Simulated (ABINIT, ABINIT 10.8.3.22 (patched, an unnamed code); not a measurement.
## BeSe (F-43m): changed settings of a GW run in ABINIT

What do changed inputs do to GW on BeSe (F-43m)?

Main program and level: ABINIT 10.8.3.22 (patched build); PBE and many-body steps on it, plane waves.

The database entry behind the starting cell differs from later determinations by our own check (about 1.3 % short), so it need not match the best structure at ambient conditions.

## 1. The structure

Symmetry: F-43m, No. 216, cubic system. The conventional cell has a = 5.070 Å, b = 5.070 Å, c = 5.070 Å, α = 90.00°, β = 90.00°, γ = 90.00°. Be has 4 Se at 2.20 Å nearest. Nearest to Se lie 4 Be at 2.20 Å. Farther neighbours and most contacts between anions are not listed.

The cell and positions come from the Crystallography Open Database and are kept as given unless a step says otherwise.

## 2. Screening, 4×4×4 mesh, 40 bands, screening to 114.3 eV

This step: ABINIT 10.8.3.22 (patched build); RPA screening on PBE, plane waves, norm-conserving pseudopotentials.

The RPA dielectric matrix is built and inverted for each q.

run.abi reads:

```
acell 3*1.0 Angstrom
rprim 
  -0.000000000000 2.535000000000 2.535000000000
  2.535000000000 0.000000000000 2.535000000000
  2.535000000000 2.535000000000 -0.000000000000
ntypat 2
znucl 4 34
natom 2
typat 1 2
xred 
  0.000000000000 0.000000000000 0.000000000000
  0.250000000000 0.250000000000 0.250000000000
pp_dirpath "pseudos"
pseudos "Be.upf, Se.upf"
ecut 39
ngkpt 4 4 4
nshiftk 1
shiftk 0 0 0
kptopt 1
chksymbreak 0
istwfk *1
occopt 1
irdwfk 1
optdriver 3
nband 40
ecuteps 4.2
inclvkb 2
awtr 1
symchi 1
indata_prefix "in"
outdata_prefix "out"
tmpdata_prefix "tmp"
```

Launch:

```console
> abinit run.abi > log
```

Log:

```text
.Version 10.8.3.22 of ABINIT. v10.8.2 released Aug 2026.

 Symmetries : space group F-4 3 m (#216); Bravais cF (face-center cubic)
[... echo of the input left out ...]
== DATASET  1 ==================================================================
-   mpi_nproc: 1, omp_nthreads: -1 (-1 if OMP is not activated)

--- !DatasetInfo
iteration_state: {dtset: 1, }
dimensions: {natom: 2, nkpt: 8, mband: 40, nsppol: 1, nspinor: 1, nspden: 1, mpw: 2637, }
cutoff_energies: {ecut:  39.0, pawecutdg:  -1.0, }
electrons: {nelect:   2.00000000E+01, charge:   0.00000000E+00, occopt:   1.00000000E+00, tsmear:   1.00000000E-02, }

 SCREENING: Calculation of the susceptibility and dielectric matrices

 Based on a program developped by R.W. Godby, V. Olevano, G. Onida, and L. Reining.
 Incorporated in ABINIT by V. Olevano, G.-M. Rignanese, and M. Torrent.
.Using double precision arithmetic ; gwpc =  8

[... cell and pseudopotentials left out ...]
--------------------------------------------------------------------------------

 ==== K-mesh for the wavefunctions ====
 Number of points in the irreducible wedge :     8
[... list of points left out ...]
 Together with 24 symmetry operations and time-reversal symmetry
 yields    64 points in the full Brillouin Zone.

 ==== Q-mesh for the screening function ====
 Number of points in the irreducible wedge :     8
[... list of points left out ...]
 Together with 24 symmetry operations and time-reversal symmetry
 yields    64 points in the full Brillouin Zone.

 setmesh: FFT mesh size selected  =    25x   25x   25
          total number of points  =        15625

 vcoul_init : cutoff-mode = AUXILIARY_FUNCTION
 q-points for optical limit:   1
     1)      0.000010    0.000020    0.000030

- screening: taking advantage of time-reversal symmetry
- Maximum band index for partially occupied states nbvw = 10
- Remaining bands to be divided among processors   nbcw = 30
- Number of bands treated by each node ~30

 Number of electrons calculated from density =   20.0000; Expected =   20.0000
 average of density, n =  0.090964
 r_s =    1.3794
 omega_plasma =   29.0931 [eV]

 calculating chi0 at frequencies [eV] :
  1    0.000000E+00    0.000000E+00
  2    0.000000E+00    2.909312E+01

--------------------------------------------------------------------------------
  q-point number  1        q = ( 0.000000, 0.000000, 0.000000) [r.l.u.]
--------------------------------------------------------------------------------
[... chi0 elements left out ...]
 For q-point:  0.000010 0.000020 0.000030
  dielectric constant =   6.8958
  dielectric constant without local fields =   7.8753

  Average fulfillment of the sum rule on Im[epsilon] for q-point    1 :     40.19  [%]
[... wings left out ...]
  q-point number  2        q = ( 0.250000, 0.000000, 0.000000) [r.l.u.]
--------------------------------------------------------------------------------
[... chi0 elements left out ...]
  Average fulfillment of the sum rule on Im[epsilon] for q-point    2 :     51.61  [%]

 [... 6 further q-points ...]
```

Elapsed: 15 s, on 1 MPI rank of Arm Neoverse V1, shared host; peak memory 0.16 GiB.

This step gave:

```
ε∞ with local fields, on this mesh, along the program's q direction : 6.896
the same without local fields                                       : 7.875
plasma frequency                                                    : 29.09 eV
plane waves in the screening matrix                                 : 89
```

Local fields lower ε∞ by 12 %. On a Γ-centred mesh this coarse the value itself is usually too large, while a short band sum pulls it down.

## 3. Base

The self-energy is evaluated for the states that the input lists, and the levels follow from it, in one-shot runs by the linearised quasiparticle equation.

This step: G0W0 on PBE, plane waves, norm-conserving pseudopotentials.

Changes to run.abi since step 2:

```diff
@@ -23,8 +23,17 @@
 irdwfk 1
-optdriver 3
+optdriver 4
 nband 40
+gwcalctyp 0
+ecutsigx 39
+symsigma 1
+nkptgw 2
+kptgw 
+  0.0000000000 0.0000000000 0.0000000000
+  0.5000000000 0.5000000000 0.0000000000
+bdgw 
+  8 14
+  9 12
 ecuteps 4.2
-inclvkb 2
-awtr 1
-symchi 1
+irdscr 1
+ppmodel 1
 indata_prefix "in"
```

Launch:

```console
> abinit run.abi > log
```

Log:

```text
.Version 10.8.3.22 of ABINIT. v10.8.2 released Aug 2026.

 Symmetries : space group F-4 3 m (#216); Bravais cF (face-center cubic)
[... echo of the input left out ...]
== DATASET  1 ==================================================================
-   mpi_nproc: 1, omp_nthreads: -1 (-1 if OMP is not activated)

--- !DatasetInfo
iteration_state: {dtset: 1, }
dimensions: {natom: 2, nkpt: 8, mband: 40, nsppol: 1, nspinor: 1, nspden: 1, mpw: 2637, }
cutoff_energies: {ecut:  39.0, pawecutdg:  -1.0, }
electrons: {nelect:   2.00000000E+01, charge:   0.00000000E+00, occopt:   1.00000000E+00, tsmear:   1.00000000E-02, }

 SIGMA: Calculation of the GW corrections

 Based on a program developped by R.W. Godby, V. Olevano, G. Onida, and L. Reining.
 Incorporated in ABINIT by V. Olevano, G.-M. Rignanese, and M. Torrent.
.Using double precision arithmetic ; gwpc =  8

[... cell and pseudopotentials left out ...]
--------------------------------------------------------------------------------

 ==== K-mesh for the wavefunctions ====
 Number of points in the irreducible wedge :     8
[... list of points left out ...]
 Together with 24 symmetry operations and time-reversal symmetry
 yields    64 points in the full Brillouin Zone.

 ==== Q-mesh for screening function ====
 Number of points in the irreducible wedge :     8
[... list of points left out ...]
 Together with 24 symmetry operations and time-reversal symmetry
 yields    64 points in the full Brillouin Zone.

 vcoul_init : cutoff-mode = AUXILIARY_FUNCTION
 q-points for optical limit:   1
     1)      0.000010    0.000020    0.000030
 setmesh: FFT mesh size selected  =    40x   40x   40
          total number of points  =        64000

 Number of electrons calculated from density =   20.0000; Expected =   20.0000
 average of density, n =  0.090964
 r_s =    1.3794
 omega_plasma =   29.0931 [eV]

 === KS Band Gaps ===
  >>>> For spin  1
   Minimum direct gap =   4.6980 [eV], located at k-point      :   0.0000  0.0000  0.0000
   Fundamental gap    =   2.5364 [eV], Top of valence bands at :   0.0000  0.0000  0.0000
                                       Bottom of conduction at :   0.5000  0.5000  0.0000
 SIGMA fundamental parameters:
 PLASMON POLE MODEL  1
 number of plane-waves for SigmaX                 2637
 number of plane-waves for SigmaC and W             89
 number of plane-waves for wavefunctions          2637
 number of bands                                    40
 number of independent spin polarizations            1
 number of spinorial components                      1
 number of k-points in IBZ                           8
 number of q-points in IBZ                           8
 number of symmetry operations                      24
 number of k-points in BZ                           64
 number of q-points in BZ                           64
 number of frequencies for dSigma/dE                 9
 frequency step for dSigma/dE [eV]                0.25
 number of omega for Sigma on real axis              0
 max omega for Sigma on real axis  [eV]           0.00
 zcut for avoiding poles [eV]                     0.10

 EPSILON^-1 parameters (SCR file):
 dimension of the eps^-1 matrix on file             89
 dimension of the eps^-1 matrix used                89
 number of plane-waves for wavefunctions          2637
 number of bands                                    40
 number of q-points in IBZ                           8
 number of frequencies                               2
 number of real frequencies                          1
 number of imag frequencies                          1

 matrix elements of self-energy operator (all in [eV])

 Perturbative Calculation

--- !SelfEnergy_ee
iteration_state: {dtset: 1, }
kpoint     : [   0.000,    0.000,    0.000, ]
spin       : 1
KS_gap     :    4.698
QP_gap     :    6.422
Delta_QP_KS:    1.724
data: !SigmaeeData |
     Band     E0 <VxcDFT>   SigX SigC(E0)      Z dSigC/dE  Sig(E)    E-E0       E
        8   4.095 -14.348 -18.023   2.201   0.813  -0.230 -15.546  -1.199   2.896
        9   4.095 -14.348 -18.023   2.201   0.813  -0.230 -15.546  -1.199   2.896
       10   4.095 -14.348 -18.023   2.201   0.813  -0.230 -15.546  -1.199   2.896
       11   8.793 -12.390  -7.761  -3.988   0.820  -0.219 -11.864   0.526   9.318
       12   9.119 -10.924  -5.780  -3.957   0.817  -0.224  -9.954   0.969  10.088
       13   9.119 -10.924  -5.780  -3.957   0.817  -0.224  -9.954   0.969  10.088
       14   9.119 -10.924  -5.780  -3.957   0.817  -0.224  -9.954   0.969  10.088

--- !SelfEnergy_ee
iteration_state: {dtset: 1, }
kpoint     : [   0.500,    0.500,    0.000, ]
spin       : 1
KS_gap     :    5.347
QP_gap     :    7.062
Delta_QP_KS:    1.715
data: !SigmaeeData |
     Band     E0 <VxcDFT>   SigX SigC(E0)      Z dSigC/dE  Sig(E)    E-E0       E
        9   1.285 -12.815 -17.053   2.689   0.799  -0.251 -14.053  -1.238   0.047
       10   1.285 -12.815 -17.053   2.689   0.799  -0.251 -14.053  -1.238   0.047
       11   6.631  -9.438  -5.262  -3.601   0.829  -0.206  -8.961   0.477   7.108
       12   8.295 -10.266  -5.601  -3.736   0.824  -0.213  -9.500   0.766   9.061

== END DATASET(S) ==============================================================
================================================================================

 -outvars: echo values of variables after computation  --------
           etotal      0.0000000000E+00
            nband          40
             nkpt           8
          spgroup         216
 [... the other variables as echoed above ...]

 Calculation completed.
```

Run time: 5.1 s. Hardware: 1 MPI rank; peak memory 0.18 GiB.

Numbers from this step:

- G0W0 gap on the points computed: 4.212 eV
- starting gap on the mesh: 2.536 eV
- k of the valence top: 0, 0, 0
- k of the conduction bottom: 0.5, 0.5, 0
- Z at the valence top: 0.813
- Z at the conduction bottom: 0.829
- least direct G0W0 gap on the computed points: 6.422 eV

The gap on the mesh goes from 2.54 eV to 4.21 eV, a correction of +1.68 eV.

## 4. Scissors in G

Changes to run.abi since step 3:

```diff
@@ -38,2 +38,3 @@
 ppmodel 1
+mbpt_sciss 0.5 eV
 indata_prefix "in"
```

Launch:

```console
> abinit run.abi > log
```

Log:

```text
.Version 10.8.3.22 of ABINIT. v10.8.2 released Aug 2026.

 Symmetries : space group F-4 3 m (#216); Bravais cF (face-center cubic)
[... echo of the input left out ...]
== DATASET  1 ==================================================================
-   mpi_nproc: 1, omp_nthreads: -1 (-1 if OMP is not activated)

--- !DatasetInfo
iteration_state: {dtset: 1, }
dimensions: {natom: 2, nkpt: 8, mband: 40, nsppol: 1, nspinor: 1, nspden: 1, mpw: 2637, }
cutoff_energies: {ecut:  39.0, pawecutdg:  -1.0, }
electrons: {nelect:   2.00000000E+01, charge:   0.00000000E+00, occopt:   1.00000000E+00, tsmear:   1.00000000E-02, }

 SIGMA: Calculation of the GW corrections

 Based on a program developped by R.W. Godby, V. Olevano, G. Onida, and L. Reining.
 Incorporated in ABINIT by V. Olevano, G.-M. Rignanese, and M. Torrent.
.Using double precision arithmetic ; gwpc =  8

[... cell and pseudopotentials left out ...]
--------------------------------------------------------------------------------

 ==== K-mesh for the wavefunctions ====
 Number of points in the irreducible wedge :     8
[... list of points left out ...]
 Together with 24 symmetry operations and time-reversal symmetry
 yields    64 points in the full Brillouin Zone.

 ==== Q-mesh for screening function ====
 Number of points in the irreducible wedge :     8
[... list of points left out ...]
 Together with 24 symmetry operations and time-reversal symmetry
 yields    64 points in the full Brillouin Zone.

 vcoul_init : cutoff-mode = AUXILIARY_FUNCTION
 q-points for optical limit:   1
     1)      0.000010    0.000020    0.000030
 setmesh: FFT mesh size selected  =    40x   40x   40
          total number of points  =        64000

 Number of electrons calculated from density =   20.0000; Expected =   20.0000
[...]
max omega for Sigma on real axis  [eV]           0.00
 zcut for avoiding poles [eV]                     0.10
 scissor energy [eV]                              0.50

 EPSILON^-1 parameters (SCR file):
 dimension of the eps^-1 matrix on file             89
 dimension of the eps^-1 matrix used                89
 number of plane-waves for wavefunctions          2637
 number of bands                                    40
 number of q-points in IBZ                           8
 number of frequencies                               2
 number of real frequencies                          1
 number of imag frequencies                          1

 matrix elements of self-energy operator (all in [eV])

 Perturbative Calculation

--- !SelfEnergy_ee
iteration_state: {dtset: 1, }
kpoint     : [   0.000,    0.000,    0.000, ]
spin       : 1
KS_gap     :    4.698
QP_gap     :    6.482
Delta_QP_KS:    1.784
data: !SigmaeeData |
     Band     E0 <VxcDFT>   SigX SigC(E0)      Z dSigC/dE  Sig(E)    E-E0       E
        8   4.095 -14.348 -18.023   2.228   0.814  -0.229 -15.526  -1.178   2.916
        9   4.095 -14.348 -18.023   2.228   0.814  -0.229 -15.526  -1.178   2.916
       10   4.095 -14.348 -18.023   2.228   0.814  -0.229 -15.526  -1.178   2.916
[...]
--- !SelfEnergy_ee
iteration_state: {dtset: 1, }
kpoint     : [   0.500,    0.500,    0.000, ]
spin       : 1
KS_gap     :    5.347
QP_gap     :    7.118
Delta_QP_KS:    1.771
data: !SigmaeeData |
     Band     E0 <VxcDFT>   SigX SigC(E0)      Z dSigC/dE  Sig(E)    E-E0       E
[...]
11   6.631  -9.438  -5.262  -3.616   0.830  -0.205  -8.888   0.551   7.182
       12   8.295 -10.266  -5.601  -3.750   0.825  -0.212  -9.424   0.843   9.137

== END DATASET(S) ==============================================================
================================================================================

 -outvars: echo values of variables after computation  --------
           etotal      0.0000000000E+00
            nband          40
             nkpt           8
          spgroup         216
 [... the other variables as echoed above ...]

 Calculation completed.
```

Run time: 5.1 s. Hardware: 1 MPI rank; peak memory 0.18 GiB.

This step gave:

```
G0W0 gap on the points computed              : 4.266 eV
starting gap on the mesh                     : 2.536 eV
k of the valence top                         : 0, 0, 0
k of the conduction bottom                   : 0.5, 0.5, 0
Z at the valence top                         : 0.814
Z at the conduction bottom                   : 0.83
least direct G0W0 gap on the computed points : 6.482 eV
```

## 5. Unknown plasmon-pole model

Changes to run.abi since step 4:

```diff
@@ -37,4 +37,3 @@
 irdscr 1
-ppmodel 1
-mbpt_sciss 0.5 eV
+ppmodel 7
 indata_prefix "in"
```

Launch:

```console
> abinit run.abi > log
```

Log:

```text
.Version 10.8.3.22 of ABINIT. v10.8.2 released Aug 2026.

 Symmetries : space group F-4 3 m (#216); Bravais cF (face-center cubic)
================================================================================
 Values of the parameters that define the memory need of the present run
     intxc =       0    ionmov =       0      iscf =       7    lmnmax =       6
     lnmax =       6     mgfft =      40  mpssoang =       3    mqgrid =    3001
     natom =       2  nloc_mem =       1    nspden =       1   nspinor =       1
    nsppol =       1      nsym =      24    n1xccc =    2501    ntypat =       2
    occopt =       1   xclevel =       2
-    mband =          40        mffmem =           1         mkmem =           8
       mpw =        2637          nfft =       64000          nkpt =           8
================================================================================
  Rough estimation (10% accuracy) of disk space for files :
================================================================================

--------------------------------------------------------------------------------
------------- Echo of variables that govern the present computation ------------
--------------------------------------------------------------------------------
 -outvars: echo values of preprocessed input variables --------
            acell      1.8897261259E+00  1.8897261259E+00  1.8897261259E+00 Bohr

             bdgw           8      14       9      12
      chksymbreak           0
             ecut      3.90000000E+01 Hartree
          ecuteps      4.20000000E+00 Hartree
         ecutsigx      3.90000000E+01 Hartree
          ecutwfn      3.90000000E+01 Hartree
-          fftalg         112
           irdscr           1
           irdwfk           1

[...]
--- l  ekb(1:nproj) -->
[...]
pspatm: atomic psp has been read  and splines computed

- Se Generated using ONCVPSP code by D. R. Hamann
- 34.00000  16.00000  171031                  znucl, zion, pspdat
12 -101130 2 -1 1214                          pspcod,pspxc,lmax,lloc,mmax
     nproj     2     2     2
  pspatm : epsatm=   29.53331881
         --- l  ekb(1:nproj) -->
[...]
1    6.803691    1.279695
             2   -9.256960   -3.748206
 pspatm: atomic psp has been read  and splines computed

   6.52621923E+02                                ecore*ucvol(ha*bohr**3)
--------------------------------------------------------------------------------

 ==== K-mesh for the wavefunctions ====
 Number of points in the irreducible wedge :     8
 Reduced coordinates and weights :

     1)     0.00000000E+00  0.00000000E+00  0.00000000E+00       0.01563
     2)     2.50000000E-01  0.00000000E+00  0.00000000E+00       0.12500
     3)     5.00000000E-01  0.00000000E+00  0.00000000E+00       0.06250
[...]
Together with 24 symmetry operations and time-reversal symmetry
 yields    64 points in the full Brillouin Zone.

 ==== Q-mesh for screening function ====
 Number of points in the irreducible wedge :     8
 Reduced coordinates and weights :

[...]
7)     5.00000000E-01  5.00000000E-01  0.00000000E+00       0.04688
     8)    -2.50000000E-01  5.00000000E-01  2.50000000E-01       0.09375

 Together with 24 symmetry operations and time-reversal symmetry
 yields    64 points in the full Brillouin Zone.

 vcoul_init : cutoff-mode = AUXILIARY_FUNCTION
 q-points for optical limit:   1
     1)      0.000010    0.000020    0.000030
 setmesh: FFT mesh size selected  =    40x   40x   40
          total number of points  =        64000

 Number of electrons calculated from density =   20.0000; Expected =   20.0000
 average of density, n =  0.090964
 r_s =    1.3794
 omega_plasma =   29.0931 [eV]

--- !BUG
message: |
    Wrong ppm%model: 7

  Action: contact ABINIT group (please attach the output of `abinit -b`)

--- from the log ---
Wrong ppm%model: 7
```

Elapsed: 1.8 s, on 1 MPI rank; peak memory 0.16 GiB.

The run stopped with an error after 1.8 s.

The program's words: Wrong ppm%model: 7

The fault put into this input: unknown plasmon-pole model.

## 6. Side by side

Times are wall times on 1 MPI rank of Arm Neoverse V1, shared host, good to a factor of about two. A run's time includes the screening step that it read.

| run | mesh | bands | screening cutoff (eV) | DFT gap (eV) | gap on the mesh (eV) | direct (eV) | ε∞ used | time |
| --- | --- | --- | --- | --- | --- | --- | --- | --- |
| base | 4×4×4 | 40 | 114.3 | 2.536 | 4.212 | 6.422 | 6.90 | 20 s |
| scissors in G | 4×4×4 | 40 | 114.3 | 2.536 | 4.266 | 6.482 | 6.90 | 20 s |

## 7. Results

* base: 4.212 eV
* scissors in G: 4.266 eV
* known limits: not at the basis limit; exchange with frozen shells missing; no spin-orbit coupling; coarse k mesh

Scissors in G: +0.054 eV against base (keys changed: mbpt_sciss). Bands and cutoff are finite, so the gap is not at the basis limit. The miss can reach some tenths of an eV and take either sign; the mesh is an error of its own. In the G0W0 runs levels were corrected at 2 k points alone, so a gap called «on the mesh» is the least over those, and an edge elsewhere would be missed. The 4×4×4 mesh is coarse for this cell, which bears on the long-range parts of exchange and screening. The norm-conserving file of at least one element keeps a d shell over frozen s and p shells of the same row. Exchange with those shells is missing from the self-energy, an error of 0.3 to 0.9 eV in cases checked, whose sign depends on which edge lies on those atoms. The many-body steps are scalar-relativistic: spin-orbit coupling is not in them.

[Paths, hosts, dates, memory and timing lines, banners, echoed tables and standing remarks are left out of the program output.]

[Logs are printed without paths, hosts, clocks, repeated set-up lines and the standing remarks that a program may print on its own settings, such as how far it seeks lower states.]

[Runs of the session that timed out or met a known fault of the program may be left out.]

[Hosts, paths, dates, database ids (printed as entryN), source tags and the programs' standing remarks are cut or masked in the printed files.]

[G0W0 gaps are taken among the corrected bands and points alone; a level outside them can change the order at an edge.]

[Where the unnamed code stands beside ABINIT at settings called matched, ABINIT's density can come from a denser mesh and the files from another edition; pairs whose starting gaps differed by over 0.03 eV were left out, so agreement reads better than it is.]
